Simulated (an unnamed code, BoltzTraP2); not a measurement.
# Band extrema and thermoelectric coefficients of SiC (Moissanite 6H), part 2 of 4

Wanted: the gap, valleys, effective masses and constant-relaxation-time transport of SiC (Moissanite 6H).

unnamed code; DFT PBEsol, scalar-relativistic, plane waves, PAW.

So far, gap on the ground-state mesh (eV): step 2 (a first look on a coarse mesh) 1.91.

The database entry behind the starting cell differs from later determinations by our own check (an axis about 0.5 % long against later determinations), so it need not match the best structure at ambient conditions.

### Step 3. Run at the given cell

The cell keeps its given size, so that the results do not carry the functional's error in volume. The ions relax in it.

Input file input.yaml:

```yaml
crystal:
  lattice:
    - [3.095, 0.0, 0.0]
    - [-1.5475, 2.680349, 0.0]
    - [0.0, 0.0, 15.17]
  atoms:
    - { symbol: Si, position: [0.0, 0.0, 0.125] }
    - { symbol: Si, position: [0.0, 0.0, 0.625] }
    - { symbol: Si, position: [0.333333, 0.666667, 0.2917] }
    - { symbol: Si, position: [0.666667, 0.333333, 0.7917] }
    - { symbol: Si, position: [0.333333, 0.666667, 0.9583] }
    - { symbol: Si, position: [0.666667, 0.333333, 0.4583] }
    - { symbol: C, position: [0.0, 0.0, 0.0] }
    - { symbol: C, position: [0.0, 0.0, 0.5] }
    - { symbol: C, position: [0.333333, 0.666667, 0.1667] }
    - { symbol: C, position: [0.666667, 0.333333, 0.6667] }
    - { symbol: C, position: [0.333333, 0.666667, 0.8333] }
    - { symbol: C, position: [0.666667, 0.333333, 0.3333] }
kpoints:
  mp_grid: { grid: [12, 12, 2] }
hamiltonian:
  xc: pbesol
scf:
  occupations: { method: gaussian, width: 0.02 }
output:
  forces: true
  stress: true
  eigenvalues: true
  populations: true
  write_density: true
  write_potential: true
  elf: true
  volumetric_format: npy
relax:
  adjacent_minimum: "off"
  f_tol: 0.001
  max_steps: 60
```

Command:

```bash
> dft run input.yaml --threads 4 --pin off --max-ram 16384MiB --backend cpu --events-out ev --progress --plain --runs-dir out
```

Numbers of over 12 decimals in the logs are rounded to 6 here.

What it wrote:

```text
[...]
Crystal: 12 atoms, lattice volume = 125.845 Å³
Basis set: ecut = 420 eV, 2451 PW (Γ), exchange–correlation on 48×48×216 points (8 copies of the dense FFT grid, shifted against one another)
Bands: 36, of which v1, the nominal top of the filled ones, is band 24 counted from 1 (23 counted from 0)
Symmetry: 12 space group operations
[...]
k-points: 38 of 288
[...]
SCF iter   1: F=—  HF=-5212.265283 eV  |F-HF|=—  |Δ(HF+E_count)|=         —  Δρ=8.61e-3  dr2=1.14e-1  ethr=1.77e-3  ⟨swp⟩=6.8  Hψ=7053  notcnv=0  defer=20
[...]
SCF iter   6: F=-5212.232293 eV  HF=-5212.232293 eV  |F-HF|=3.71e-9  |Δ(HF+E_count)|=   6.10e-7  Δρ=6.26e-6  dr2=3.58e-8  ethr=2.08e-10  ⟨swp⟩=15.6  Hψ=10554  notcnv=0
SCF 1 converged in 6 iterations: F = -5212.232293 eV  dr2 = 3.58e-8
[...]
relax step   1: F+E_penalty+E_count = -5212.23229263 eV  Δ(F+E_penalty+E_count) = +0.000e0 eV  max|allowed force component| = 1.432e-1 eV/Å  Δτ_max = 0.0000 Å  (6 SCF iters, dr2 threshold 1.00e-7 eV, accepted)
[...]
iter 1 solved again at ethr=5.81e-7 eV; its pass at ethr=3.10e-3 eV (dr2=2.79e-4 eV) is discarded
[...]
SCF iter   6: F=-5212.232981 eV  HF=-5212.232981 eV  |F-HF|=7.42e-10  |Δ(HF+E_count)|=  2.64e-11  Δρ=5.02e-7  dr2=8.71e-10  ethr=1.33e-11  ⟨swp⟩=10.9  Hψ=8839  notcnv=0
SCF 2 converged in 6 iterations: F = -5212.232981 eV  dr2 = 8.71e-10
relax step   2: F+E_penalty+E_count = -5212.23298131 eV  Δ(F+E_penalty+E_count) = -6.887e-4 eV  max|allowed force component| = 6.559e-2 eV/Å  Δτ_max = 0.0030 Å  (6 SCF iters, dr2 threshold 1.28e-6 eV, accepted)
SCF iter   1: F=—  HF=-5212.233374 eV  |F-HF|=—  |Δ(HF+E_count)|=         —  Δρ=2.89e-4  dr2=1.80e-4  ethr=2.86e-6  ⟨swp⟩=2.6  Hψ=2899  notcnv=0  defer=263
[...]
SCF iter   6: F=-5212.233188 eV  HF=-5212.233188 eV  |F-HF|=1.83e-10  |Δ(HF+E_count)|=  3.52e-10  Δρ=3.34e-7  dr2=2.51e-10  ethr=9.67e-12  ⟨swp⟩=10.5  Hψ=8641  notcnv=0
SCF 3 converged in 6 iterations: F = -5212.233188 eV  dr2 = 2.51e-10
relax step   3: F+E_penalty+E_count = -5212.23318767 eV  Δ(F+E_penalty+E_count) = -2.064e-4 eV  max|allowed force component| = 9.473e-3 eV/Å  Δτ_max = 0.0020 Å  (6 SCF iters, dr2 threshold 2.69e-7 eV, accepted)
[...]
relax step   4: F+E_penalty+E_count = -5212.23319344 eV  Δ(F+E_penalty+E_count) = -5.771e-6 eV  max|allowed force component| = 2.072e-3 eV/Å  Δτ_max = 0.0003 Å  (6 SCF iters, accepted)
SCF iter   1: F=—  HF=-5212.233326 eV  |F-HF|=—  |Δ(HF+E_count)|=         —  Δρ=1.07e-5  dr2=2.26e-7  ethr=3.93e-9  ⟨swp⟩=2.0  Hψ=2888  notcnv=0
[...]
SCF iter   6: F=-5212.233194 eV  HF=-5212.233194 eV  |F-HF|=9.09e-13  |Δ(HF+E_count)|=    0.00e0  Δρ=2.47e-8  dr2=8.33e-13  ethr=1.00e-12  ⟨swp⟩=6.8  Hψ=6369  notcnv=0
SCF 5 converged in 6 iterations: F = -5212.233194 eV  dr2 = 8.33e-13
relax step   5: F+E_penalty+E_count = -5212.23319379 eV  Δ(F+E_penalty+E_count) = -3.509e-7 eV  max|allowed force component| = 2.628e-5 eV/Å  Δτ_max = 0.0001 Å  (6 SCF iters, accepted)
SCF converged after 6 iterations
Free energy (F): -5212.233194 eV
[...]
Internal energy: -5212.233194 eV  (E = F + TS)
E sigma→0 (E₀):  -5212.233194 eV
Fermi energy:    10.253543 eV
[...]
--- Forces (eV/Å), atoms counted from 1 ---
  atom   1  Si     0.00000000     0.00000000    -0.00000065
  atom   2  Si    -0.00000000     0.00000000    -0.00000065
  atom   3  Si     0.00000000    -0.00000000    -0.00000021
  atom   4  Si     0.00000000     0.00000000    -0.00000021
  atom   5  Si    -0.00000000     0.00000000     0.00001658
  atom   6  Si     0.00000000    -0.00000000     0.00001658
  atom   7  C     -0.00000000     0.00000000     0.00000620
  atom   8  C     -0.00000000     0.00000000     0.00000620
  atom   9  C      0.00000000     0.00000000     0.00000508
  atom  10  C      0.00000000    -0.00000000     0.00000508
  atom  11  C      0.00000000     0.00000000    -0.00002614
  atom  12  C      0.00000000     0.00000000    -0.00002614
  max |Σ_I F_I| component: 1.71e-6 eV/Å
--- Stress (GPa, compression-positive) ---
       -3.330077       0.000000       0.000000
        0.000000      -3.330077       0.000000
        0.000000       0.000000      -2.807709
  P = ⅓ Tr σ = -3.1560 GPa (-31.560 kbar)
--- Band table (eV; the first three rows and the last of 38) ---
  k-point 0: bands = [... 20 lower, 8.9857, 9.2646, 9.2899, 9.2899, 14.2705, 14.4414, 14.8466, 15.3576, ... 8 higher]
  k-point 1: bands = [... 20 lower, 9.1935, 9.1935, 9.1935, 9.1935, 14.3373, 14.3373, 15.0794, 15.0794, ... 8 higher]
  k-point 2: bands = [... 20 lower, 8.8422, 8.8745, 9.1863, 9.2425, 14.5898, 14.7845, 15.0304, 15.4909, ... 8 higher]
  k-point 37: bands = [... 20 lower, 6.6595, 6.6595, 7.0353, 7.0353, 12.8483, 12.8483, 13.5214, 13.5214, ... 8 higher]
--- Relaxed structure (5 steps of the walk, 5 accepted, 0 SCFs on fresh bases) ---
  F+E_penalty+E_count = -5212.23319379 eV   max|allowed force component| = 2.628e-5 eV/Å
  atoms:
    - { symbol: Si, position: [0, 0, 0.125058] }
    - { symbol: Si, position: [0, 0, 0.625058] }
    - { symbol: Si, position: [0.333333, 0.666667, 0.291838] }
    - { symbol: Si, position: [0.666667, 0.333333, 0.791838] }
    - { symbol: Si, position: [0.333333, 0.666667, 0.958328] }
    - { symbol: Si, position: [0.666667, 0.333333, 0.458328] }
    - { symbol: C, position: [0, 0, -0.000337788] }
    - { symbol: C, position: [0, 0, 0.499662] }
    - { symbol: C, position: [0.333333, 0.666667, 0.166813] }
    - { symbol: C, position: [0.666667, 0.333333, 0.666813] }
    - { symbol: C, position: [0.333333, 0.666667, 0.833300] }
    - { symbol: C, position: [0.666667, 0.333333, 0.333300] }
--- Löwdin populations: 12 sites ---
  site symbol       q [e]
     0     Si      2.9710
     1     Si      2.9710
     2     Si      2.9711
     3     Si      2.9711
     4     Si      2.9580
     5     Si      2.9580
     6      C      4.9644
     7      C      4.9644
     8      C      4.9537
     9      C      4.9537
    10      C      4.9515
    11      C      4.9515
  spilling = 0.009595 (of n_electrons = 48.000000)
```

The job ended after 18 s (4 threads of Arm Neoverse V2, shared host; peak memory 0.49 GiB; 71 s of CPU time).

Relaxation path:

| step | energy less that of the first step (eV) | largest force component (eV/Å) |
| --- | --- | --- |
| 1 | 0.0000 | 0.1432 |
| 2 | -0.0007 | 0.0656 |
| 3 | -0.0009 | 0.0095 |
| 4 | -0.0009 | 0.0021 |
| 5 | -0.0009 | 0.0000 |

Forces are held to the 12 operations that the run works with; a distortion that breaks them can't arise in this run.

Final coordinates:

```cif
data_structure
_symmetry_space_group_name_H-M 'P 1'
_symmetry_Int_Tables_number 1
_cell_length_a 3.0950
_cell_length_b 3.0950
_cell_length_c 15.1700
_cell_angle_alpha 90.000
_cell_angle_beta 90.000
_cell_angle_gamma 120.000
_cell_volume 125.85
loop_
_atom_site_label
_atom_site_type_symbol
_atom_site_fract_x
_atom_site_fract_y
_atom_site_fract_z
_atom_site_occupancy
Si1 Si 0.00000 0.00000 0.12506 1
Si2 Si 0.00000 0.00000 0.62506 1
Si3 Si 0.33333 0.66667 0.29184 1
Si4 Si 0.66667 0.33333 0.79184 1
Si5 Si 0.33333 0.66667 0.95833 1
Si6 Si 0.66667 0.33333 0.45833 1
C7 C 0.00000 0.00000 0.99966 1
C8 C 0.00000 0.00000 0.49966 1
C9 C 0.33333 0.66667 0.16681 1
C10 C 0.66667 0.33333 0.66681 1
C11 C 0.33333 0.66667 0.83330 1
C12 C 0.66667 0.33333 0.33330 1
```

This step gave:

```yaml
free_energy: -5212.2332 eV
pressure: -3.156 GPa
energy_per_atom: -434.3528 eV
gap_on_the_ground_state_mesh: 1.927 eV
direct_gap_on_the_ground_state_mesh: 3.025 eV
```

Electrostatic potential energy in the ac plane at fractional y = 0.000, with atoms of Si and C within 0.2 Å of it. With pseudopotentials it is smooth inside the atoms' cores, unlike the true potential.

Ten even steps from '_' (-48 eV) to '@' (13 eV), each cell a mean:
```
::::==##%%%%%%%%##%%%%%%%%##==::
@@@@@@@@@@@@%%%%%%%%%%@@@@@@@@@@
@@@@@@@@@@@@@@@@@@@@@@@@@@@@@@@@
@@@@@@@@@@@@@@%%%%%%@@@@@@@@@@@@
@@@@@@@@@@%%%%%%##%%%%%%@@@@@@@@
@@@@@@@@@@@@%%%%%%%%%%@@@@@@@@@@
@@@@@@@@@@@@@@@@@@@@@@@@@@@@@@@@
****##%%%%@@@@@@@@@@@@@@%%%%##**
____..--**%%@@@@@@@@@@%%**--..__
....::++##%%@@@@@@@@@@%%##++::..
**##%%%%@@@@@@@@@@@@@@@@@@%%%%##
____::**%%@@@@@@@@@@@@@@%%**::__
::::==##%%%%%%%%##%%%%%%%%##==::
@@@@@@@@@@@@%%%%%%%%%%@@@@@@@@@@
@@@@@@@@@@@@@@@@@@@@@@@@@@@@@@@@
@@@@@@@@@@@@@@%%%%%%@@@@@@@@@@@@
@@@@@@@@@@%%%%%%##%%%%%%@@@@@@@@
@@@@@@@@@@@@%%%%%%%%%%@@@@@@@@@@
@@@@@@@@@@@@@@@@@@@@@@@@@@@@@@@@
****##%%%%@@@@@@@@@@@@@@%%%%##**
____..--**%%@@@@@@@@@@%%**--..__
....::++##%%@@@@@@@@@@%%##++::..
**##%%%%@@@@@@@@@@@@@@@@@@%%%%##
____::**%%@@@@@@@@@@@@@@%%**::__
```
Columns run along a (3.1 Å; values clipped at the 3rd and 97th percentile), rows up along c (15.2 Å). Atoms in or near the plane, at fractional coordinates: Si at (0.00, 0.13), Si at (0.00, 0.63), C at (0.00, 0.00), C at (0.00, 0.50).

ELF in the ac plane at fractional y = 0.000, with atoms of Si and C within 0.2 Å of it. It is the smooth field of the valence electrons, not physical close to the nuclei.

Ten even steps from '0' (0.03) to '9' (0.91), each cell a mean:
```
4578987535789875
4444443333344444
0000124555421000
0001467888764100
0013579999975310
0001234555432100
0011223444322110
2245666666666542
2225888777887522
5434443333344434
9998631000136899
2368875323578863
4578987535789875
4444443333344444
0000124555421000
0001467888764100
0013579999975310
0001234555432100
0011223444322110
2245666666666542
2225788777888522
5434443333344434
9998631000136899
2368875323578863
```
Columns run along a (3.1 Å), rows up along c (15.2 Å). Atoms in or near the plane, at fractional coordinates: Si at (0.00, 0.13), Si at (0.00, 0.63), C at (0.00, 0.00), C at (0.00, 0.50).

Valence density in the ac plane at fractional y = 0.000, with atoms of Si and C within 0.2 Å of it. It is the smooth field of the valence electrons, not physical close to the nuclei.

Values in e/Å³, 24 rows by 16 columns, each cell a mean:
```
1.4 1.4 1.3 1.0 0.7 0.5 0.4 0.3 0.3 0.3 0.4 0.5 0.7 1.0 1.3 1.4
0.3 0.3 0.3 0.3 0.3 0.3 0.2 0.2 0.2 0.2 0.2 0.3 0.3 0.3 0.3 0.3
0.1 0.1 0.1 0.1 0.1 0.2 0.2 0.3 0.3 0.3 0.2 0.2 0.1 0.1 0.1 0.1
0.1 0.1 0.1 0.1 0.2 0.3 0.5 0.6 0.6 0.6 0.5 0.3 0.2 0.1 0.1 0.1
0.1 0.1 0.1 0.2 0.3 0.4 0.6 0.7 0.8 0.7 0.6 0.4 0.3 0.2 0.1 0.1
0.1 0.1 0.1 0.1 0.2 0.2 0.3 0.3 0.4 0.3 0.3 0.2 0.2 0.1 0.1 0.1
0.1 0.1 0.1 0.1 0.2 0.2 0.2 0.2 0.2 0.2 0.2 0.2 0.2 0.1 0.1 0.1
0.2 0.3 0.3 0.3 0.4 0.4 0.4 0.4 0.4 0.4 0.4 0.4 0.4 0.3 0.3 0.3
0.1 0.1 0.3 0.4 0.5 0.5 0.5 0.4 0.4 0.4 0.5 0.5 0.5 0.4 0.3 0.1
0.3 0.3 0.3 0.3 0.3 0.3 0.2 0.2 0.2 0.2 0.2 0.3 0.3 0.3 0.3 0.3
1.0 0.9 0.7 0.5 0.3 0.2 0.1 0.1 0.1 0.1 0.1 0.2 0.3 0.5 0.7 0.9
1.7 1.7 1.5 1.1 0.7 0.4 0.3 0.2 0.2 0.2 0.3 0.4 0.7 1.1 1.5 1.7
1.4 1.4 1.3 1.0 0.7 0.5 0.4 0.3 0.3 0.3 0.4 0.5 0.7 1.0 1.3 1.4
0.3 0.3 0.3 0.3 0.3 0.3 0.2 0.2 0.2 0.2 0.2 0.3 0.3 0.3 0.3 0.3
0.1 0.1 0.1 0.1 0.1 0.2 0.2 0.3 0.3 0.3 0.2 0.2 0.1 0.1 0.1 0.1
0.1 0.1 0.1 0.1 0.2 0.3 0.5 0.6 0.6 0.6 0.5 0.3 0.2 0.1 0.1 0.1
0.1 0.1 0.1 0.2 0.3 0.4 0.6 0.7 0.8 0.7 0.6 0.4 0.3 0.2 0.1 0.1
0.1 0.1 0.1 0.1 0.2 0.2 0.3 0.3 0.4 0.3 0.3 0.2 0.2 0.1 0.1 0.1
0.1 0.1 0.1 0.1 0.2 0.2 0.2 0.2 0.2 0.2 0.2 0.2 0.2 0.1 0.1 0.1
0.2 0.3 0.3 0.3 0.4 0.4 0.4 0.4 0.4 0.4 0.4 0.4 0.4 0.3 0.3 0.3
0.1 0.1 0.3 0.4 0.5 0.5 0.5 0.4 0.4 0.4 0.5 0.5 0.5 0.4 0.3 0.1
0.3 0.3 0.3 0.3 0.3 0.3 0.2 0.2 0.2 0.2 0.2 0.3 0.3 0.3 0.3 0.3
1.0 0.9 0.7 0.5 0.3 0.2 0.1 0.1 0.1 0.1 0.1 0.2 0.3 0.5 0.7 0.9
1.7 1.7 1.5 1.1 0.7 0.4 0.3 0.2 0.2 0.2 0.3 0.4 0.7 1.1 1.5 1.7
```
Columns run along a (3.1 Å), rows up along c (15.2 Å). Atoms in or near the plane, at fractional coordinates: Si at (0.00, 0.13), Si at (0.00, 0.63), C at (0.00, 0.00), C at (0.00, 0.50).

### Step 4. Bands over the whole zone

Transport needs the bands over the whole zone. They are solved at fixed density on 18×18×4 points, with empty bands.

Input file input.yaml:

```yaml
crystal:
  lattice:
    - [3.0950002167, 0.0, 0.0]
    - [-1.5475001083, 2.6803488124, 0.0]
    - [0.0, 0.0, 15.17]
  atoms:
    - { symbol: Si, position: [0.0, 0.0, 0.1250583494] }
    - { symbol: Si, position: [0.0, 0.0, 0.6250583494] }
    - { symbol: Si, position: [0.3333333333, 0.6666666667, 0.2918384344] }
    - { symbol: Si, position: [0.6666666667, 0.3333333333, 0.7918384344] }
    - { symbol: Si, position: [0.3333333333, 0.6666666667, 0.9583279452] }
    - { symbol: Si, position: [0.6666666667, 0.3333333333, 0.4583279452] }
    - { symbol: C, position: [0.0, 0.0, -0.0003377884] }
    - { symbol: C, position: [0.0, 0.0, 0.4996622116] }
    - { symbol: C, position: [0.3333333333, 0.6666666667, 0.1668127793] }
    - { symbol: C, position: [0.6666666667, 0.3333333333, 0.6668127793] }
    - { symbol: C, position: [0.3333333333, 0.6666666667, 0.83330028] }
    - { symbol: C, position: [0.6666666667, 0.3333333333, 0.33330028] }
kpoints:
  mp_grid: { grid: [12, 12, 2] }
  band_path:
    path:
      - [[0.0, 0.0, 0.0], [0.5, 0.0, 0.0], [0.33333333, 0.33333333, 0.0], [0.0, 0.0, 0.0], [0.0, 0.0, 0.5], [0.5, 0.0, 0.5], [0.33333333, 0.33333333, 0.5], [0.0, 0.0, 0.5]]
      - [[0.5, 0.0, 0.5], [0.5, 0.0, 0.0]]
      - [[0.33333333, 0.33333333, 0.5], [0.33333333, 0.33333333, 0.0]]
    npoints: 8
hamiltonian:
  xc: pbesol
scf:
  occupations: { method: gaussian, width: 0.01 }
  n_extra_bands: 18
output:
  eigenvalues: true
  boltztrap: { nscf_kmesh: [18, 18, 4] }
checkpoint:
  read: start.run
  write: ck
  compress: false
  write_wavefunctions: false
  write_every: 100000
```

What it wrote:

```text
Warning: checkpoint.read: basis.xc_grid differs: saved 2, current 1 (points along each axis for each point of the dense box; where the key is left out runs that use forces, runs that use the stress, dielectric runs by a finite field, finite-displacement phonons, runs of phonons.displacement_patterns under a GGA or a meta-GGA, phonons by method: dfpt, dielectric runs by the response, runs on support functions, runs on [...]
[...]
Crystal: 12 atoms, lattice volume = 125.845 Å³
Basis set: ecut = 420 eV, 2451 PW (Γ)
Bands: 42, of which v1, the nominal top of the filled ones, is band 24 counted from 1 (23 counted from 0)
Symmetry: 12 space group operations
[...]
k-points: 38 of 288
[...]
SCF iter   1: F=—  HF=-5212.233323 eV  |F-HF|=—  |Δ(HF+E_count)|=         —  Δρ=2.09e-6  dr2=2.26e-9  ethr=5.01e-8  ⟨swp⟩=4.4  Hψ=12819  notcnv=0
eigensolver tolerance schedule: the retry pair's looser diagonalisation over-reported the residual by 10640.30 of it (diagonalisation noise at 0.21 of the residual, at the tolerance the schedule requests for it); recorded, not acted on — ethr = c·dr2/N_el stays at c = 1.0e-1
[...]
SCF iter   6: F=-5212.233322 eV  HF=-5212.233322 eV  |F-HF|=1.82e-12  |Δ(HF+E_count)|=  1.82e-12  Δρ=4.41e-9  dr2=7.93e-15  ethr=1.00e-12  ⟨swp⟩=1.0  Hψ=3344  notcnv=0
SCF 1 converged in 6 iterations: F = -5212.233322 eV  dr2 = 7.93e-15
[...]
NSCF: frozen V_eff on 75 k-points
[...]
SCF converged after 6 iterations
Free energy (F): -5212.233322 eV
[...]
Internal energy: -5212.233322 eV  (E = F + TS)
E sigma→0 (E₀):  -5212.233322 eV
Fermi energy:    10.253579 eV
[...]
--- Band table (eV; the first three rows and the last of 38) ---
  k-point 0: bands = [... 20 lower, 8.9857, 9.2646, 9.2899, 9.2899, 14.2705, 14.4414, 14.8466, 15.3576, ... 14 higher]
  k-point 1: bands = [... 20 lower, 9.1935, 9.1935, 9.1935, 9.1935, 14.3373, 14.3373, 15.0794, 15.0794, ... 14 higher]
  k-point 2: bands = [... 20 lower, 8.8422, 8.8745, 9.1862, 9.2425, 14.5898, 14.7846, 15.0304, 15.4909, ... 14 higher]
  k-point 37: bands = [... 20 lower, 6.6595, 6.6595, 7.0353, 7.0353, 12.8483, 12.8483, 13.5214, 13.5214, ... 14 higher]
```

The job ended after 20 s (4 threads; peak memory 0.6 GiB).

Numbers from this step:

| Property | Result |
| --- | --- |
| free energy | -5212.2333 eV |

The electronic bands at the labelled points (eV, zero at the Fermi level of the run; v1 is the highest filled band, c1 the lowest empty one):

| point | v4 | v3 | v2 | v1 | c1 | c2 | c3 | c4 |
| --- | --- | --- | --- | --- | --- | --- | --- | --- |
| Γ | -1.27 | -0.99 | -0.96 | -0.96 | 4.02 | 4.19 | 4.59 | 5.10 |
| halfway | -2.11 | -2.08 | -1.67 | -1.49 | 2.57 | 2.81 | 3.27 | 3.90 |
| M | -2.77 | -2.75 | -2.62 | -2.06 | 0.96 | 1.14 | 2.11 | 2.81 |
| halfway | -3.39 | -3.18 | -2.96 | -2.73 | 1.78 | 2.46 | 3.43 | 3.85 |
| K | -4.12 | -3.17 | -3.02 | -3.02 | 2.40 | 2.40 | 2.69 | 4.01 |
| halfway | -2.74 | -2.70 | -2.26 | -1.68 | 3.72 | 3.79 | 3.89 | 3.96 |
| Γ | -1.27 | -0.99 | -0.96 | -0.96 | 4.02 | 4.19 | 4.59 | 5.10 |
| halfway | -1.17 | -1.17 | -0.99 | -0.99 | 4.03 | 4.15 | 4.67 | 5.00 |
| A | -1.06 | -1.06 | -1.06 | -1.06 | 4.08 | 4.08 | 4.83 | 4.83 |
| halfway | -1.96 | -1.96 | -1.67 | -1.67 | 2.68 | 2.68 | 3.62 | 3.62 |
| L | -2.67 | -2.67 | -2.27 | -2.27 | 1.00 | 1.00 | 2.34 | 2.34 |
| halfway | -3.63 | -3.63 | -2.62 | -2.62 | 2.15 | 2.15 | 3.40 | 3.40 |
| H | -3.59 | -3.59 | -3.22 | -3.22 | 2.60 | 2.60 | 3.27 | 3.27 |
| halfway | -2.92 | -2.92 | -1.80 | -1.80 | 3.65 | 3.65 | 4.05 | 4.05 |
| A | -1.06 | -1.06 | -1.06 | -1.06 | 4.08 | 4.08 | 4.83 | 4.83 |
| jump to L | -2.67 | -2.67 | -2.27 | -2.27 | 1.00 | 1.00 | 2.34 | 2.34 |
| halfway | -2.96 | -2.60 | -2.49 | -2.12 | 0.96 | 1.09 | 2.18 | 2.58 |
| M | -2.77 | -2.75 | -2.62 | -2.06 | 0.96 | 1.14 | 2.11 | 2.81 |
| jump to H | -3.59 | -3.59 | -3.22 | -3.22 | 2.60 | 2.60 | 3.27 | 3.27 |
| halfway | -3.94 | -3.29 | -3.11 | -3.11 | 2.49 | 2.49 | 2.85 | 3.76 |
| K | -4.12 | -3.17 | -3.02 | -3.02 | 2.40 | 2.40 | 2.69 | 4.01 |

On this path the gap is indirect, 1.92 eV, with the valence top at Γ and the conduction bottom between L and M. The least direct gap is 3.03 eV.

(Part 2 of 4 ends here.)

[Launcher and loader lines and one remark on files are left out of these logs.]

[Logs are printed without paths, hosts, clocks, repeated set-up lines and the standing remarks that a program may print on its own settings, such as how far it seeks lower states.]

[Hosts, paths, dates, database ids (printed as entryN), source tags and the programs' standing remarks are cut or masked in the printed files.]
